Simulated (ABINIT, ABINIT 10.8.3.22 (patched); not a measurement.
# TlBr (Pm-3m): making up for missing bands

Aim: few bands, with and without a completion of the sum over empty states, for TlBr (Pm-3m).

Program: ABINIT 10.8.3.22 (patched build). Level of theory: PBE and many-body steps on it, plane waves. Results are calculated unless marked as measured.

## Step 1: Starting point

Symmetry: Pm-3m, No. 221, cubic system. Conventional cell: a = 3.980 Å, b = 3.980 Å, c = 3.980 Å, α = 90.00°, β = 90.00°, γ = 90.00°. Tl has 8 Br at 3.45 Å nearest. Br has 8 Tl at 3.45 Å nearest. Farther neighbours and most contacts between anions are not listed.

The cell and positions come from the Crystallography Open Database and are kept as given unless a step says otherwise. Spin-orbit coupling is left out unless a step names it.

## Step 2: Empty states on the mesh, 2×2×2 mesh, 61 bands

This step: ABINIT 10.8.3.22 (patched build); DFT, PBE, plane waves, norm-conserving pseudopotentials.

The sums over transitions need many empty states on a uniform mesh; this step solves for them.

run.abi reads:

```
acell 3*1.0 Angstrom
rprim 
  3.980000000000 0.000000000000 0.000000000000
  0.000000000000 3.980000000000 0.000000000000
  0.000000000000 0.000000000000 3.980000000000
ntypat 2
znucl 81 35
natom 2
typat 1 2
xred 
  0.000000000000 0.000000000000 0.000000000000
  0.500000000000 0.500000000000 0.500000000000
pp_dirpath "pseudos"
pseudos "Tl.upf, Br.upf"
ecut 27
ngkpt 2 2 2
nshiftk 1
shiftk 0 0 0
kptopt 1
chksymbreak 0
iscf -2
irdden 1
istwfk *1
nband 61
nbdbuf 4
tolwfr 1e-09
nstep 60
prtvol 0
indata_prefix "in"
outdata_prefix "out"
tmpdata_prefix "tmp"
```

Launch:

```
> abinit run.abi > log
```

Numbers of over 12 decimals in the logs are rounded to 6 here.

The program printed:

```text
.Version 10.8.3.22 of ABINIT. v10.8.2 released Aug 2026.

 Symmetries : space group Pm -3 m (#221); Bravais cP (primitive cubic)
[... echo of the input left out ...]
== DATASET  1 ==================================================================
-   mpi_nproc: 1, omp_nthreads: -1 (-1 if OMP is not activated)

--- !DatasetInfo
iteration_state: {dtset: 1, }
dimensions: {natom: 2, nkpt: 4, mband: 61, nsppol: 1, nspinor: 1, nspden: 1, mpw: 2897, }
cutoff_energies: {ecut:  27.0, pawecutdg:  -1.0, }
[...]
1.37017    1.38484    1.38484    1.38484    1.46491    1.46491    1.46491    1.57015
   1.57015    1.57015    1.57638    1.61121    1.61121    1.63351    1.63351    1.63351
   1.66555    1.66555    1.73556    1.73556    1.73573
 prteigrs : prtvol=0 or 1, do not print more k-points.

== END DATASET(S) ==============================================================
================================================================================

 -outvars: echo values of variables after computation  --------
            nband          61
             nkpt           4
          spgroup         221
 [... the other variables as echoed above ...]

 Calculation completed.
```

The job ended after 13 s (1 MPI rank of Arm Neoverse V2, shared host; peak memory 0.07 GiB).

This step gave:

* gap: 1.863 eV
* k of the valence top: 0.5, 0, 0
* k of the conduction bottom: 0.5, 0, 0
* least direct gap: 1.863 eV
* k points computed: 4
* lowest point of the top converged band, above the valence top: 41.92 eV

On this mesh the gap is 1.863 eV.

The density comes from a self-consistent run that is not shown.

## Step 3: Screening, 2×2×2 mesh, 57 bands, screening to 122.5 eV

The RPA dielectric matrix is built and inverted for each q.

This step: RPA screening on PBE, plane waves, norm-conserving pseudopotentials.

Edit run.abi of step 2 so:

```diff
@@ -20,10 +20,11 @@
 chksymbreak 0
-iscf -2
-irdden 1
 istwfk *1
-nband 61
-nbdbuf 4
-tolwfr 1e-09
-nstep 60
-prtvol 0
+occopt 1
+irdwfk 1
+optdriver 3
+nband 57
+ecuteps 4.5
+inclvkb 2
+awtr 1
+symchi 1
 indata_prefix "in"
```

Launch:

```
> abinit run.abi > log
```

The program printed:

```text
.Version 10.8.3.22 of ABINIT. v10.8.2 released Aug 2026.

 Symmetries : space group Pm -3 m (#221); Bravais cP (primitive cubic)
[... echo of the input left out ...]
== DATASET  1 ==================================================================
-   mpi_nproc: 1, omp_nthreads: -1 (-1 if OMP is not activated)

--- !DatasetInfo
iteration_state: {dtset: 1, }
dimensions: {natom: 2, nkpt: 4, mband: 57, nsppol: 1, nspinor: 1, nspden: 1, mpw: 2897, }
cutoff_energies: {ecut:  27.0, pawecutdg:  -1.0, }
electrons: {nelect:   2.00000000E+01, charge:   0.00000000E+00, occopt:   1.00000000E+00, tsmear:   1.00000000E-02, }

 SCREENING: Calculation of the susceptibility and dielectric matrices

 Based on a program developped by R.W. Godby, V. Olevano, G. Onida, and L. Reining.
 Incorporated in ABINIT by V. Olevano, G.-M. Rignanese, and M. Torrent.
.Using double precision arithmetic ; gwpc =  8

[... cell and pseudopotentials left out ...]
--------------------------------------------------------------------------------

 ==== K-mesh for the wavefunctions ====
 Number of points in the irreducible wedge :     4
[... list of points left out ...]
 Together with 48 symmetry operations and time-reversal symmetry
 yields     8 points in the full Brillouin Zone.

 ==== Q-mesh for the screening function ====
 Number of points in the irreducible wedge :     4
[... list of points left out ...]
 Together with 48 symmetry operations and time-reversal symmetry
 yields     8 points in the full Brillouin Zone.

 setmesh: FFT mesh size selected  =    25x   25x   25
          total number of points  =        15625

 vcoul_init : cutoff-mode = AUXILIARY_FUNCTION
 q-points for optical limit:   1
     1)      0.000010    0.000020    0.000030

- screening: taking advantage of time-reversal symmetry
- Maximum band index for partially occupied states nbvw = 10
- Remaining bands to be divided among processors   nbcw = 47
- Number of bands treated by each node ~47

 Number of electrons calculated from density =   20.0000; Expected =   20.0000
 average of density, n =  0.047009
 r_s =    1.7189
 omega_plasma =   20.9145 [eV]

 calculating chi0 at frequencies [eV] :
  1    0.000000E+00    0.000000E+00
  2    0.000000E+00    2.091451E+01

--------------------------------------------------------------------------------
  q-point number  1        q = ( 0.000000, 0.000000, 0.000000) [r.l.u.]
--------------------------------------------------------------------------------
[... chi0 elements left out ...]
 For q-point:  0.000010 0.000020 0.000030
  dielectric constant =  15.9757
  dielectric constant without local fields =  18.1779

  Average fulfillment of the sum rule on Im[epsilon] for q-point    1 :     67.55  [%]
[... wings left out ...]
  q-point number  2        q = ( 0.500000, 0.000000, 0.000000) [r.l.u.]
--------------------------------------------------------------------------------
[... chi0 elements left out ...]
  Average fulfillment of the sum rule on Im[epsilon] for q-point    2 :     86.43  [%]

 [... 2 further q-points ...]
```

Run time: 4.8 s. Hardware: 1 MPI rank; peak memory 0.13 GiB.

This step gave:

```
ε∞ with local fields, on this mesh, along the program's q direction : 15.98
the same without local fields                                       : 18.18
plasma frequency                                                    : 20.91 eV
plane waves in the screening matrix                                 : 179
```

Local fields lower ε∞ by 12 %. On a Γ-centred mesh this coarse the value itself is usually too large, while a short band sum pulls it down.

## Step 4: 57 bands

The self-energy is evaluated for the states that the input lists, and the levels follow from it, in one-shot runs by the linearised quasiparticle equation.

This step: G0W0 on PBE, plane waves, norm-conserving pseudopotentials.

Edit run.abi of step 3 so:

```diff
@@ -23,8 +23,17 @@
 irdwfk 1
-optdriver 3
+optdriver 4
 nband 57
+gwcalctyp 0
+ecutsigx 27
+symsigma 1
+nkptgw 2
+kptgw 
+  0.5000000000 0.0000000000 0.0000000000
+  0.0000000000 0.0000000000 0.0000000000
+bdgw 
+  8 13
+  8 12
 ecuteps 4.5
-inclvkb 2
-awtr 1
-symchi 1
+irdscr 1
+ppmodel 1
 indata_prefix "in"
```

Launch:

```
> abinit run.abi > log
```

The program printed:

```text
.Version 10.8.3.22 of ABINIT. v10.8.2 released Aug 2026.

 Symmetries : space group Pm -3 m (#221); Bravais cP (primitive cubic)
[... echo of the input left out ...]
== DATASET  1 ==================================================================
-   mpi_nproc: 1, omp_nthreads: -1 (-1 if OMP is not activated)

--- !DatasetInfo
iteration_state: {dtset: 1, }
dimensions: {natom: 2, nkpt: 4, mband: 57, nsppol: 1, nspinor: 1, nspden: 1, mpw: 2897, }
cutoff_energies: {ecut:  27.0, pawecutdg:  -1.0, }
electrons: {nelect:   2.00000000E+01, charge:   0.00000000E+00, occopt:   1.00000000E+00, tsmear:   1.00000000E-02, }

 SIGMA: Calculation of the GW corrections

 Based on a program developped by R.W. Godby, V. Olevano, G. Onida, and L. Reining.
 Incorporated in ABINIT by V. Olevano, G.-M. Rignanese, and M. Torrent.
.Using double precision arithmetic ; gwpc =  8

[... cell and pseudopotentials left out ...]
--------------------------------------------------------------------------------

 ==== K-mesh for the wavefunctions ====
 Number of points in the irreducible wedge :     4
[... list of points left out ...]
 Together with 48 symmetry operations and time-reversal symmetry
 yields     8 points in the full Brillouin Zone.

 ==== Q-mesh for screening function ====
 Number of points in the irreducible wedge :     4
[... list of points left out ...]
 Together with 48 symmetry operations and time-reversal symmetry
 yields     8 points in the full Brillouin Zone.

 vcoul_init : cutoff-mode = AUXILIARY_FUNCTION
 q-points for optical limit:   1
     1)      0.000010    0.000020    0.000030
 setmesh: FFT mesh size selected  =    36x   36x   36
          total number of points  =        46656

 Number of electrons calculated from density =   20.0000; Expected =   20.0000
 average of density, n =  0.047009
 r_s =    1.7189
 omega_plasma =   20.9145 [eV]

 === KS Band Gaps ===
  >>>> For spin  1
   Minimum direct gap =   1.8632 [eV], located at k-point      :   0.5000  0.0000  0.0000
   Fundamental gap    =   1.8632 [eV], Top of valence bands at :   0.5000  0.0000  0.0000
                                       Bottom of conduction at :   0.5000  0.0000  0.0000
 SIGMA fundamental parameters:
 PLASMON POLE MODEL  1
 number of plane-waves for SigmaX                 2897
 number of plane-waves for SigmaC and W            179
 number of plane-waves for wavefunctions          2897
 number of bands                                    57
 number of independent spin polarizations            1
 number of spinorial components                      1
 number of k-points in IBZ                           4
 number of q-points in IBZ                           4
 number of symmetry operations                      48
 number of k-points in BZ                            8
 number of q-points in BZ                            8
 number of frequencies for dSigma/dE                 9
 frequency step for dSigma/dE [eV]                0.25
 number of omega for Sigma on real axis              0
 max omega for Sigma on real axis  [eV]           0.00
 zcut for avoiding poles [eV]                     0.10

 EPSILON^-1 parameters (SCR file):
 dimension of the eps^-1 matrix on file            179
 dimension of the eps^-1 matrix used               179
 number of plane-waves for wavefunctions          2897
 number of bands                                    57
 number of q-points in IBZ                           4
 number of frequencies                               2
 number of real frequencies                          1
 number of imag frequencies                          1

 matrix elements of self-energy operator (all in [eV])

 Perturbative Calculation

--- !SelfEnergy_ee
iteration_state: {dtset: 1, }
kpoint     : [   0.500,    0.000,    0.000, ]
spin       : 1
KS_gap     :    1.863
QP_gap     :    2.362
Delta_QP_KS:    0.499
data: !SigmaeeData |
     Band     E0 <VxcDFT>   SigX SigC(E0)      Z dSigC/dE  Sig(E)    E-E0       E
        8   1.391 -13.101 -16.613   3.221   0.780  -0.282 -13.328  -0.227   1.164
        9   1.391 -13.101 -16.613   3.221   0.780  -0.282 -13.328  -0.227   1.164
       10   2.190 -13.375 -15.870   2.128   0.792  -0.262 -13.666  -0.290   1.900
       11   4.053  -8.537  -5.207  -3.074   0.815  -0.227  -8.328   0.209   4.262
       12   7.964  -9.384  -5.600  -3.263   0.811  -0.233  -8.962   0.422   8.386
       13   7.964  -9.384  -5.600  -3.263   0.811  -0.233  -8.962   0.422   8.386

--- !SelfEnergy_ee
iteration_state: {dtset: 1, }
kpoint     : [   0.000,    0.000,    0.000, ]
spin       : 1
KS_gap     :    8.318
QP_gap     :    9.137
Delta_QP_KS:    0.819
data: !SigmaeeData |
     Band     E0 <VxcDFT>   SigX SigC(E0)      Z dSigC/dE  Sig(E)    E-E0       E
        8   0.893 -12.426 -16.077   3.221   0.778  -0.286 -12.760  -0.335   0.558
        9   0.893 -12.426 -16.077   3.221   0.778  -0.286 -12.760  -0.335   0.558
       10   0.893 -12.426 -16.077   3.221   0.778  -0.286 -12.760  -0.335   0.558
       11   9.211  -7.982  -3.334  -4.049   0.809  -0.236  -7.497   0.485   9.695
       12   9.211  -7.982  -3.334  -4.049   0.809  -0.236  -7.497   0.485   9.695

== END DATASET(S) ==============================================================
================================================================================

 -outvars: echo values of variables after computation  --------
           etotal      0.0000000000E+00
            nband          57
             nkpt           4
          spgroup         221
 [... the other variables as echoed above ...]

 Calculation completed.
```

It took 6 s on 1 MPI rank; peak memory 0.14 GiB.

This step gave:

```
G0W0 gap on the points computed              : 2.362 eV
starting gap on the mesh                     : 1.863 eV
k of the valence top                         : 0.5, 0, 0
k of the conduction bottom                   : 0.5, 0, 0
Z at the valence top                         : 0.792
Z at the conduction bottom                   : 0.815
least direct G0W0 gap on the computed points : 2.362 eV
```

The gap on the mesh goes from 1.86 eV to 2.36 eV, a correction of +0.50 eV.

## Step 5: Screening, 2×2×2 mesh, 18 bands, screening to 122.5 eV

This step: RPA screening on PBE, plane waves, norm-conserving pseudopotentials.

Edit run.abi of step 4 so:

```diff
@@ -23,17 +23,8 @@
 irdwfk 1
-optdriver 4
-nband 57
-gwcalctyp 0
-ecutsigx 27
-symsigma 1
-nkptgw 2
-kptgw 
-  0.5000000000 0.0000000000 0.0000000000
-  0.0000000000 0.0000000000 0.0000000000
-bdgw 
-  8 13
-  8 12
+optdriver 3
+nband 18
 ecuteps 4.5
-irdscr 1
-ppmodel 1
+inclvkb 2
+awtr 1
+symchi 1
 indata_prefix "in"
```

Launch:

```
> abinit run.abi > log
```

The program printed:

```text
.Version 10.8.3.22 of ABINIT. v10.8.2 released Aug 2026.

 Symmetries : space group Pm -3 m (#221); Bravais cP (primitive cubic)
[... echo of the input left out ...]
== DATASET  1 ==================================================================
-   mpi_nproc: 1, omp_nthreads: -1 (-1 if OMP is not activated)

--- !DatasetInfo
iteration_state: {dtset: 1, }
dimensions: {natom: 2, nkpt: 4, mband: 18, nsppol: 1, nspinor: 1, nspden: 1, mpw: 2897, }
cutoff_energies: {ecut:  27.0, pawecutdg:  -1.0, }
electrons: {nelect:   2.00000000E+01, charge:   0.00000000E+00, occopt:   1.00000000E+00, tsmear:   1.00000000E-02, }

 SCREENING: Calculation of the susceptibility and dielectric matrices

 Based on a program developped by R.W. Godby, V. Olevano, G. Onida, and L. Reining.
 Incorporated in ABINIT by V. Olevano, G.-M. Rignanese, and M. Torrent.
.Using double precision arithmetic ; gwpc =  8

[... cell and pseudopotentials left out ...]
--------------------------------------------------------------------------------

 ==== K-mesh for the wavefunctions ====
 Number of points in the irreducible wedge :     4
[... list of points left out ...]
 Together with 48 symmetry operations and time-reversal symmetry
 yields     8 points in the full Brillouin Zone.

 ==== Q-mesh for the screening function ====
 Number of points in the irreducible wedge :     4
[... list of points left out ...]
 Together with 48 symmetry operations and time-reversal symmetry
 yields     8 points in the full Brillouin Zone.

 setmesh: FFT mesh size selected  =    25x   25x   25
          total number of points  =        15625

 vcoul_init : cutoff-mode = AUXILIARY_FUNCTION
 q-points for optical limit:   1
     1)      0.000010    0.000020    0.000030

- screening: taking advantage of time-reversal symmetry
- Maximum band index for partially occupied states nbvw = 10
- Remaining bands to be divided among processors   nbcw = 8
- Number of bands treated by each node ~8

 Number of electrons calculated from density =   20.0000; Expected =   20.0000
 average of density, n =  0.047009
 r_s =    1.7189
 omega_plasma =   20.9145 [eV]

 calculating chi0 at frequencies [eV] :
  1    0.000000E+00    0.000000E+00
  2    0.000000E+00    2.091451E+01

--------------------------------------------------------------------------------
  q-point number  1        q = ( 0.000000, 0.000000, 0.000000) [r.l.u.]
--------------------------------------------------------------------------------
[... chi0 elements left out ...]
 For q-point:  0.000010 0.000020 0.000030
  dielectric constant =  15.7627
  dielectric constant without local fields =  17.9127

  Average fulfillment of the sum rule on Im[epsilon] for q-point    1 :     16.53  [%]
[... wings left out ...]
  q-point number  2        q = ( 0.500000, 0.000000, 0.000000) [r.l.u.]
--------------------------------------------------------------------------------
[... chi0 elements left out ...]
  Average fulfillment of the sum rule on Im[epsilon] for q-point    2 :     33.83  [%]

 [... 2 further q-points ...]
```

The job ended after 2.2 s (1 MPI rank; peak memory 0.1 GiB).

Numbers from this step:

```yaml
eps_infinity_with_local_fields_on_this_mesh_along_the_program_s_q_direction: 15.76
the_same_without_local_fields: 17.91
plasma_frequency: 20.91 eV
plane_waves_in_the_screening_matrix: 179
```

(Continued in part 2 of 2.)

[Paths, hosts, dates, memory and timing lines, banners, echoed tables and standing remarks are left out of the program output.]

[Logs are printed without paths, hosts, clocks, repeated set-up lines and the standing remarks that a program may print on its own settings, such as how far it seeks lower states.]

[Runs of the session that timed out or met a known fault of the program may be left out.]

[Hosts, paths, dates, database ids (printed as entryN), source tags and the programs' standing remarks are cut or masked in the printed files.]

[G0W0 gaps are taken among the corrected bands and points alone; a level outside them can change the order at an edge.]

[Where the unnamed code stands beside ABINIT at settings called matched, ABINIT's density can come from a denser mesh and the files from another edition; pairs whose starting gaps differed by over 0.03 eV were left out, so agreement reads better than it is.]
